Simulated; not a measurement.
# Deformation potentials of NaFeN (P6_3mc) by GW

Wanted: gap changes of NaFeN (P6_3mc) under several strains (per length; ions relaxed at each).

Main program and level: unnamed code; a semilocal functional, HSE06 and G0W0, plane waves, PAW.

In doubt: one-shot GW on d or f shells is unsure (step 4), so the values of those runs are not to be relied on.

## Step 1: The structure

Symmetry: P6_3mc, No. 186, hexagonal system. The conventional cell has a = 2.979 Å, b = 2.979 Å, c = 9.678 Å, α = 90.00°, β = 90.00°, γ = 120.00°. Na has 4 N at 2.55 to 2.95 Å and 3 Fe at 2.91 Å and 6 Na at 2.98 Å nearest. Nearest to Fe lie 3 N at 1.78 Å. Nearest to N lie 3 Fe at 1.78 Å and 4 Na at 2.55 to 2.95 Å. Farther neighbours and most contacts between anions are not listed.

Structure file:

```
Na Fe N
1.0
     2.97920    0.00000    0.00000
    -1.48960    2.58006    0.00000
     0.00000    0.00000    9.67759
Na Fe N
2 2 2
Direct
  0.66667 0.33333 0.76069
  0.33333 0.66667 0.26069
  0.00000 0.00000 0.51817
  0.00000 0.00000 0.01817
  0.33333 0.66667 0.56578
  0.66667 0.33333 0.06578
```

The start is the Materials Project's (PBE, PBE+U or r2SCAN) relaxed structure.

## Step 2: Unstrained: relaxing the ions

A relaxation at this level of theory: leftover forces would pass straight into the levels.

This step: DFT, PBE, plane waves, PAW; PAW set soft_1.

The input, input.yaml:

```yaml
crystal:
  lattice:
    - [2.9791986867, 0.0, 0.0]
    - [-1.4895993434, 2.5800617456, 0.0]
    - [0.0, 0.0, 9.67759076]
  atoms:
    - { symbol: Na, position: [0.66666667, 0.33333333, 0.76069016] }
    - { symbol: Na, position: [0.33333333, 0.66666667, 0.26069016] }
    - { symbol: Fe, position: [0.0, 0.0, 0.51816637] }
    - { symbol: Fe, position: [0.0, 0.0, 0.01816637] }
    - { symbol: "N", position: [0.33333333, 0.66666667, 0.56578347] }
    - { symbol: "N", position: [0.66666667, 0.33333333, 0.06578347] }
kpoints:
  mp_grid: { grid: [9, 9, 2] }
hamiltonian:
  xc: pbe
  pseudopotentials: { kind: paw, paw: { folder: soft_1 } }
scf:
  occupations: { method: fermi_dirac, width: 0.02 }
relax:
  f_tol: 0.01
output:
  write_density: true
  write_potential: true
  elf: true
  volumetric_format: npy
```

Launch:

```bash
> dft run input.yaml --threads 2 --pin off --max-ram 92160MiB --backend cuda --events-out ev --progress --plain --runs-dir out --devices 1 --max-vram 13GiB
```

Numbers of over 12 decimals in the logs are rounded to 6 here.

What it wrote:

```text
GPUs: using 1 of 1 available (devices: 1).
Engine: dft, x86_64-unknown-linux-gnu
Pseudopotentials: kind: paw
Pseudopotential: Na, paw, valence charge 9, recommended cutoff 420 eV (normal), soft_1/Na.paw
Pseudopotential: Fe, paw, valence charge 16, recommended cutoff 420 eV (normal), soft_1/Fe.paw
Pseudopotential: N, paw, valence charge 5, recommended cutoff 420 eV (normal), soft_1/N.paw
Functional definition: PBE
  parameter kappa = 0.804
  parameter beta = 0.066725
  exchange = pbe_x(kappa = kappa, mu = beta*pi^2/3)
  correlation = pbe_c(beta = beta)
device memory: the entry about to start is reckoned to put 1.1 GiB on a device that reports 46.4 GiB free (of which the cap on the GPU budget leaves the run 13.0 GiB)
GPU FFT provider: cuFFT
GPU libraries: cuBLAS 13.8.2, cuFFT 12.4.0, cuSOLVER 12.3.4
Crystal: 6 atoms, lattice volume = 74.387 Å³
Basis set: ecut = 420 eV, 1401 PW (Γ), exchange–correlation on 40×40×144 points (8 copies of the dense FFT grid, shifted against one another)
Bands: 36, of which v1, the nominal top of the filled ones, is band 30 counted from 1 (29 counted from 0)
Symmetry: 12 space group operations
Space group: P63mc (ITA 186), of the structure as read, at distance tolerance 4.2e-5 Å
k-points: 24 of 162
Non-local potential: Na, projectors of the file, l = 0: 3, l = 1: 2, l = 2: 1
Non-local potential: Fe, projectors of the file, l = 0: 3, l = 1: 2, l = 2: 3, l = 3: 1
Non-local potential: N, projectors of the file, l = 0: 2, l = 1: 2, l = 2: 1
PAW form: soft (Blöchl's): semilocal exchange-correlation on the pseudo side does not see the compensation charge
PAW one-centre angular grid: Na, 110 points (default); XC on 64 Gauss nodes
PAW one-centre angular grid: Fe, 590 points (default); XC on 64 Gauss nodes
PAW one-centre angular grid: N, 110 points (default); XC on 64 Gauss nodes
Initial density: superposition of atomic densities (chi_scale 0.1, normalization cell, long waves kept (reshape's long-wave potential 0.09 eV rms))
Initial wavefunctions: pseudopotential atomic-orbital guess
GPU buffer pool allocated for 28800 grid points (all kernels)
GPU transforms: local potential and band sums: pruned to the plane-wave sphere, on 20×20×72
Functional: x = pbe(κ = 0.804, μ = 0.219515), c = pbe(β = 0.066725)
SCF iter   1: F=—  HF=-12703.143875 eV  |F-HF|=—  |Δ(HF+E_count)|=         —  Δρ=7.97e-2  dr2=2.82e0  ethr=3.10e-3  ⟨swp⟩=5.0  Hψ=2853  notcnv=0
preconditioner: auto → Resta (q_TF=auto, 2.632 Å⁻¹)  ε∞=5.1  [insulator: Δε(μ)=0.334 eV  Ē_g=13.386 eV  σ=0.020 eV  W_gap=1.00  n_scr=26 (ndim 8)  ℏωp=27.2 eV  f_vac=0.000  D(μ)=0.00/eV (n_scr^D=0)  ε∞_Penn≈5.1]
SCF iter   2: F=—  HF=-12702.422030 eV  |F-HF|=—  |Δ(HF+E_count)|=   7.22e-1  Δρ=3.41e-2  dr2=5.82e-1  ethr=3.10e-3  ⟨swp⟩=2.0  Hψ=1666  notcnv=0
[...]
relax step   1: F+E_penalty+E_count = -12702.29896540 eV  Δ(F+E_penalty+E_count) = +0.000e0 eV  max|allowed force component| = 1.088e-1 eV/Å  Δτ_max = 0.0000 Å  (8 SCF iters, dr2 threshold 2.50e-6 eV, accepted)
[...]
relax step   2: F+E_penalty+E_count = -12702.30170917 eV  Δ(F+E_penalty+E_count) = -2.744e-3 eV  max|allowed force component| = 2.463e-2 eV/Å  Δτ_max = 0.0140 Å  (6 SCF iters, dr2 threshold 7.40e-7 eV, accepted)
[...]
relax step   3: F+E_penalty+E_count = -12702.30181172 eV  Δ(F+E_penalty+E_count) = -1.026e-4 eV  max|allowed force component| = 8.452e-3 eV/Å  Δτ_max = 0.0029 Å  (6 SCF iters, accepted)
device memory: the entry about to start is reckoned to put 1.2 GiB on a device that reports 45.8 GiB free (of which the cap on the GPU budget leaves the run 13.0 GiB)
NSCF: frozen V_eff on 24 k-points, pencils in batches of 32, up to order 144
[...]
SCF converged after 6 iterations
Free energy (F): -12702.301812 eV
Harris-Foulkes:  -12702.301812 eV  (|F-HF|=8.73e-11)
Internal energy: -12702.301808 eV  (E = F + TS)
E sigma→0 (E₀):  -12702.301810 eV
Entropy (-TS):   -0.000004 eV (-0.001 meV/atom)
Fermi energy:    10.075483 eV
--- Per-component energies (eV) ---
  E_band       = -1022.187717
  E_kinetic    = 1150.770723
  E_local      = -9110.960762  (includes V_loc(G=0)·N_el)
  E_nonlocal   = 1205.805156
  E_hartree    = 3574.801539
  E_xc         = -415.054784
  E_vxc        = -531.283007  (∫ρ·V_xc dr)
  E_paw        = -3604.403163  (= ΣΔE_a)
  E_vpaw       = -886.124242  (= ΣTr[D̂ρ^β])
  E_aug_tail   = -0.000416  (compensation charges beyond the density's cutoff)
  E_ewald      = -5503.260101
  E_smearing   = -0.000004  (= −TS)
  E_closure    = 0.000000  (closes the sum)
  Σ components = -12702.301812   (vs F -12702.301812, Δ=0.00e0)
--- Forces (eV/Å), atoms counted from 1 ---
  atom   1  Na    -0.00000000     0.00000000     0.00086622
  atom   2  Na     0.00000000    -0.00000000     0.00086622
  atom   3  Fe     0.00000000     0.00000000     0.00759485
  atom   4  Fe     0.00000000    -0.00000000     0.00759485
  atom   5  N     -0.00000000     0.00000000    -0.00844802
  atom   6  N      0.00000000    -0.00000000    -0.00844802
  max |Σ_I F_I| component: 2.61e-5 eV/Å
--- Band table (eV; the first three rows and the last of 24) ---
  k-point 0: bands = [... 26 lower, 9.2952, 9.2952, 9.2997, 9.2997, 11.7536, 12.4821, 14.0615, 14.0615, ... 2 higher]
  k-point 1: bands = [... 26 lower, 9.2975, 9.2975, 9.2975, 9.2975, 12.0134, 12.0134, 14.0709, 14.0709, ... 2 higher]
  k-point 2: bands = [... 26 lower, 9.2634, 9.2673, 9.2785, 9.4124, 11.8182, 12.4674, 13.4855, 13.6006, ... 2 higher]
  k-point 23: bands = [... 26 lower, 9.0509, 9.0509, 9.5798, 9.5798, 10.2618, 10.2618, 11.2665, 11.2665, ... 2 higher]
--- Relaxed structure (3 steps of the walk, 3 accepted, 0 SCFs on fresh bases) ---
  F+E_penalty+E_count = -12702.30181172 eV   max|allowed force component| = 8.452e-3 eV/Å
  atoms:
    - { symbol: Na, position: [0.666667, 0.333333, 0.762436] }
    - { symbol: Na, position: [0.333333, 0.666667, 0.262436] }
    - { symbol: Fe, position: [0, 0, 0.517183] }
    - { symbol: Fe, position: [0, 0, 0.017183] }
    - { symbol: N, position: [0.333333, 0.666667, 0.565021] }
    - { symbol: N, position: [0.666667, 0.333333, 0.065021] }
```

Run time: 11 s. Hardware: 1 × NVIDIA H100 80GB HBM3 (shared by 6 runs) with 2 threads of AMD EPYC 7R13 (Zen 3), shared host; peak memory 0.98 GiB.

Relaxation path:

| step | energy less that of the first step (eV) | largest force component (eV/Å) |
| --- | --- | --- |
| 1 | 0.0000 | 0.1088 |
| 2 | -0.0027 | 0.0246 |
| 3 | -0.0028 | 0.0085 |

Forces are held to the 12 operations that the run works with; a distortion that breaks them can't arise in this run.

The atoms that moved most (Å):

| atom | dx | dy | dz | length |
| --- | --- | --- | --- | --- |
| Na2 | 0.000 | 0.000 | 0.017 | 0.017 |
| Na1 | 0.000 | 0.000 | 0.017 | 0.017 |
| Fe3 | 0.000 | 0.000 | -0.010 | 0.010 |
| Fe4 | 0.000 | 0.000 | -0.010 | 0.010 |
| N5 | 0.000 | 0.000 | -0.007 | 0.007 |
| N6 | 0.000 | 0.000 | -0.007 | 0.007 |

Final coordinates:

```xyz
6
Lattice="2.9792 0.0000 0.0000 -1.4896 2.5801 0.0000 0.0000 0.0000 9.6776" Properties=species:S:1:pos:R:3 pbc="T T T"
Na    1.4896    0.8600    7.3785
Na    0.0000    1.7200    2.5397
Fe    0.0000    0.0000    5.0051
Fe    0.0000    0.0000    0.1663
N     0.0000    1.7200    5.4680
N     1.4896    0.8600    0.6292
```

## Step 3: Unstrained: PBE

The input, input.yaml:

```yaml
crystal:
  lattice:
    - [2.9791986867, 0.0, 0.0]
    - [-1.4895993434, 2.5800617456, 0.0]
    - [0.0, 0.0, 9.67759076]
  atoms:
    - { symbol: Na, position: [0.6666666667, 0.3333333333, 0.7624359066] }
    - { symbol: Na, position: [0.3333333333, 0.6666666667, 0.2624359066] }
    - { symbol: Fe, position: [0.0, 0.0, 0.5171828337] }
    - { symbol: Fe, position: [0.0, 0.0, 0.0171828337] }
    - { symbol: "N", position: [0.3333333333, 0.6666666667, 0.5650212597] }
    - { symbol: "N", position: [0.6666666667, 0.3333333333, 0.0650212597] }
kpoints:
  mp_grid: { grid: [12, 12, 4] }
  band_path:
    path:
      - [0.0, 0.0, 0.0]
      - [0.5, 0.0, 0.0]
      - [0.33333333, 0.33333333, 0.0]
      - [0.0, 0.0, 0.5]
      - [0.5, 0.0, 0.5]
      - [0.33333333, 0.33333333, 0.5]
      - [0.1666666667, 0.1666666667, 0.0]
    npoints: 1
hamiltonian:
  xc: pbe
  pseudopotentials: { kind: paw, paw: { folder: soft_1 } }
scf:
  occupations: { method: fermi_dirac, width: 0.02 }
  n_extra_bands: 6
output:
  eigenvalues: true
  forces: true
  stress: true
```

What it wrote:

```text
[...]
GPUs: using 1 of 1 available (devices: 1).
[...]
GPU FFT provider: cuFFT
GPU libraries: cuBLAS 13.8.2, cuFFT 12.4.0, cuSOLVER 12.3.4
Crystal: 6 atoms, lattice volume = 74.387 Å³
Basis set: ecut = 420 eV, 1401 PW (Γ), exchange–correlation on 40×40×144 points (8 copies of the dense FFT grid, shifted against one another)
Bands: 36, of which v1, the nominal top of the filled ones, is band 30 counted from 1 (29 counted from 0)
Symmetry: 12 space group operations
[...]
k-points: 57 of 576 (time reversal used)
[...]
GPU buffer pool allocated for 28800 grid points (all kernels)
[...]
SCF iter   1: F=—  HF=-12703.167240 eV  |F-HF|=—  |Δ(HF+E_count)|=         —  Δρ=8.03e-2  dr2=2.93e0  ethr=3.10e-3  ⟨swp⟩=5.0  Hψ=6788  notcnv=0
[...]
SCF iter   9: F=-12702.301328 eV  HF=-12702.301328 eV  |F-HF|=2.55e-10  |Δ(HF+E_count)|=   1.18e-8  Δρ=5.25e-6  dr2=1.83e-8  ethr=1.67e-10  ⟨swp⟩=6.7  Hψ=8215  notcnv=0
SCF 1 converged in 9 iterations: F = -12702.301328 eV  dr2 = 1.83e-8
[...]
NSCF: frozen V_eff on 7 k-points
SCF converged after 9 iterations
Free energy (F): -12702.301328 eV
[...]
Internal energy: -12702.301325 eV  (E = F + TS)
E sigma→0 (E₀):  -12702.301326 eV
Entropy (-TS):   -0.000003 eV (-0.001 meV/atom)
Fermi energy:    10.085917 eV
[...]
--- Forces (eV/Å), atoms counted from 1 ---
  atom   1  Na    -0.00000000     0.00000000     0.00066966
  atom   2  Na     0.00000000    -0.00000000     0.00066966
  atom   3  Fe    -0.00000000     0.00000000     0.00002556
  atom   4  Fe     0.00000000    -0.00000000     0.00002556
  atom   5  N     -0.00000000     0.00000000    -0.00069068
  atom   6  N      0.00000000    -0.00000000    -0.00069068
  max |Σ_I F_I| component: 9.11e-6 eV/Å
--- Stress (GPa, compression-positive) ---
        3.198590      -0.000000       0.000000
       -0.000000       3.198590      -0.000000
        0.000000      -0.000000       3.171453
  P = ⅓ Tr σ = 3.1895 GPa (31.895 kbar)
--- Band table (eV; the first three rows and the last of 57) ---
  k-point 0: bands = [... 26 lower, 9.2951, 9.2951, 9.2996, 9.2996, 11.7536, 12.4822, 14.0613, 14.0613, ... 2 higher]
  k-point 1: bands = [... 26 lower, 9.2957, 9.2957, 9.2990, 9.2990, 11.8188, 12.3024, 14.0640, 14.0640, ... 2 higher]
  k-point 2: bands = [... 26 lower, 9.2973, 9.2973, 9.2973, 9.2973, 12.0135, 12.0135, 14.0706, 14.0706, ... 2 higher]
  k-point 56: bands = [... 26 lower, 9.0510, 9.0510, 9.5796, 9.5796, 10.2617, 10.2617, 11.2663, 11.2663, ... 2 higher]
```

Wall time 11 s (1 × NVIDIA H100 80GB HBM3 (shared by 6 runs) with 2 threads); peak memory 0.94 GiB; 6.4 s of CPU time.

Numbers from this step:

```
pressure             : 3.190 GPa
gap                  : 0.3358 eV
valence top at       : k = (0.167, 0.167, 0.000)
conduction bottom at : H
least direct gap     : 0.6816 eV
```

The gap is indirect, with the least direct gap 0.35 eV higher.

## Step 4: Unstrained: G0W0

G0W0 replaces the xc potential by the self-energy, built once from these orbitals. Only a window of levels is corrected, while the sums run over the empty bands that the input names. This step takes PAW set soft_1 files.

This step: G0W0 on PBE, plane waves, PAW; PAW set soft_1.

input.yaml, the sections that differ from step 3:

```yaml
kpoints:
  mp_grid: { grid: [6, 6, 2] }
scf:
  occupations: { method: fixed }
gw:
  n_empty_bands: 279
  ecut_chi: 140
  qp_bands: [v2, c2]
  qp_kpoints: band_edges
  screening: { model: contour_deformation }
# crystal, hamiltonian: as in step 3
# output: removed
```

What it wrote:

```text
GPUs: using 1 of 1 available (devices: 1).
[...]
GPU FFT provider: cuFFT
GPU libraries: cuBLAS 13.8.2, cuFFT 12.4.0, cuSOLVER 12.3.4
Crystal: 6 atoms, lattice volume = 74.387 Å³
Basis set: ecut = 420 eV, 1401 PW (Γ)
Bands: 36, of which v1, the nominal top of the filled ones, is band 30 counted from 1 (29 counted from 0)
Symmetry: 12 space group operations
[...]
k-points: 14 of 72
[...]
GPU buffer pool allocated for 28800 grid points (all kernels)
[...]
SCF iter   1: F=—  HF=-12703.177673 eV  |F-HF|=—  |Δ(HF+E_count)|=         —  Δρ=8.05e-2  dr2=2.95e0  ethr=3.10e-3  ⟨swp⟩=4.0  Hψ=1466  notcnv=0  defer=27
[...]
SCF iter  10: F=-12702.305996 eV  HF=-12702.305996 eV  |F-HF|=2.90e-8  |Δ(HF+E_count)|=   3.27e-8  Δρ=6.98e-6  dr2=3.21e-8  ethr=1.67e-10  ⟨swp⟩=8.1  Hψ=1485  notcnv=0
SCF 1 converged in 10 iterations: F = -12702.305996 eV  dr2 = 3.21e-8
[...]
G₀W₀ screening: q 1/14
[... further progress lines ...]
SCF converged after 10 iterations
Free energy (F): -12702.305996 eV
[...]
Internal energy: -12702.305996 eV  (E = F + TS)
E sigma→0 (E₀):  -12702.305996 eV
Fermi energy:    9.924043 eV
[...]
--- Band table (eV; the first three rows and the last of 14) ---
  k-point 0: bands = [... 26 lower, 9.2941, 9.2941, 9.2987, 9.2987, 11.7549, 12.4820, 14.0554, 14.0554, ... 2 higher]
  k-point 1: bands = [... 26 lower, 9.2964, 9.2964, 9.2964, 9.2964, 12.0142, 12.0142, 14.0647, 14.0647, ... 2 higher]
  k-point 2: bands = [... 26 lower, 9.2316, 9.2347, 9.2792, 9.5456, 11.8929, 12.3587, 12.9113, 13.1833, ... 2 higher]
  k-point 13: bands = [... 26 lower, 9.0526, 9.0526, 9.5782, 9.5782, 10.2591, 10.2591, 11.2613, 11.2613, ... 2 higher]
--- G₀W₀: contour deformation, 8 samples at zero and on the imaginary axis and 1 off it, 72 q-points, 279 empty bands' worth ---
  eigenvalues of the whole cell's RPA ε∞ on this k-mesh (on a slab, of 1 + 4πα/V) = 6.0459, 33.6798, 33.6798; static W/v taken at q = 0 is 0.027146
  bands read: the sum over 309 bands ends inside a degenerate multiplet in 7 slots, whose members it reads at an even weight; the widest, k=1: bands 309 to 310 (counted from 1) at 1/2 each
  gw.qp_kpoints: band_edges: 14 of 14 stored k-points solved, in 1 pass; an edge of the gap read off the rows below is read off those points alone
  `?` marks the rows in doubt; gw_qp.tsv's column doubts and the gw_qp event give each row's grounds
    ik  band        ε_KS         Σx   Σc(E_QP)       V_xc       Z   E_QP_lin       E_QP  E_QP is
     0    29      9.2987   -34.4826     4.8645   -30.3188  0.5695     9.9700     9.9994  root ?
     0    30      9.2987   -34.4826     4.8645   -30.3188  0.5695     9.9700     9.9994  root ?
     0    31     11.7549   -21.8976    -2.9749   -25.4751  0.6482    12.3966    12.3574  root
     0    32     12.4820   -13.2909    -4.2031   -17.8004  0.6587    12.7928    12.7884  root
     1    29      9.2964   -34.4699     4.8639   -30.3061  0.5693     9.9669     9.9966  root ?
     1    30      9.2964   -34.4699     4.8639   -30.3061  0.5693     9.9669     9.9966  root ?
     1    31     12.0142   -18.6714    -3.4642   -22.6344  0.6563    12.5344    12.5131  root
     1    32     12.0142   -18.6714    -3.4642   -22.6344  0.6563    12.5344    12.5131  root
     2    29      9.2792   -31.2453     4.1382   -27.7031  0.5831     9.8534     9.8753  root ?
     2    30      9.5456   -30.9484     3.7366   -27.7863  0.5999    10.1049    10.1202  root ?
     2    31     11.8929   -20.7152    -3.1187   -24.3892  0.6491    12.4739    12.4482  root
     2    32     12.3587   -15.8426    -4.3665   -20.5992  0.6566    12.7564    12.7488  root
     3    29      9.4400   -31.1763     3.9229   -27.8411  0.5936    10.0097    10.0277  root ?
     3    30      9.4400   -31.1763     3.9229   -27.8411  0.5936    10.0097    10.0277  root ?
     3    31     12.1175   -18.1194    -3.6716   -22.2599  0.6532    12.6008    12.5865  root
     3    32     12.1175   -18.1194    -3.6716   -22.2599  0.6532    12.6008    12.5865  root
[...]
10    29      9.2293   -32.9626     4.2243   -29.4090  0.5801     9.8738     9.9000  root ?
    10    30      9.2433   -32.6364     4.2158   -29.0746  0.5822     9.8728     9.8974  root ?
[...]
11    29      9.2354   -32.7524     4.1946   -29.2187  0.5810     9.8710     9.8964  root ?
    11    30      9.2354   -32.7524     4.1946   -29.2187  0.5810     9.8710     9.8964  root ?
[...]
13    29      9.5782   -29.9942     3.6115   -26.9042  0.6091    10.0879    10.0998  root
    13    30      9.5782   -29.9942     3.6115   -26.9042  0.6091    10.0879    10.0998  root
    13    31     10.2591   -24.8383    -3.6828   -29.3508  0.6178    11.0866    11.0889  root
    13    32     10.2591   -24.8383    -3.6828   -29.3508  0.6178    11.0866    11.0889  root
```

It took 28 s on 1 × NVIDIA H100 80GB HBM3 (shared by 6 runs) with 2 threads; peak memory 1.4 GiB.

Numbers from this step:

| Item | Value |
| --- | --- |
| bands summed | 309 |
| RPA ε∞ on this mesh (eigenvalues) | 6.046, 33.68, 33.68 |
| plane waves in the screening matrix | 265 |
| q-points in the mesh | 72 |
| G0W0 gap on the mesh | 0.6997 eV |
| k of the valence top | 0.1667, 0.1667, 0 |
| k of the conduction bottom | 0.3333, 0.3333, -0.5 |
| starting gap on the mesh | 0.3350 eV |
| Z at the valence top | 0.6319 |
| Z at the conduction bottom | 0.6178 |
| least direct G0W0 gap on the computed points | 0.9868 eV |

The gap on the mesh goes from 0.34 eV to 0.70 eV, a correction of +0.36 eV. Between the two edge states, bare exchange in place of the xc potential would open the gap by 6.34 eV, and correlation takes back 5.97 eV.

[end of part 1 of 4]

[Paths, hosts, dates, memory and timing lines, banners, echoed tables and standing remarks are left out of the program output.]

[Logs are printed without paths, hosts, clocks, repeated set-up lines and the standing remarks that a program may print on its own settings, such as how far it seeks lower states.]

[Runs of the session that timed out or met a known fault of the program may be left out.]

[Cells called generated may have been cut or substituted from an entry of the Crystallography Open Database or the Materials Project.]

[Hosts, paths, dates, database ids (printed as entryN), source tags and the programs' standing remarks are cut or masked in the printed files.]
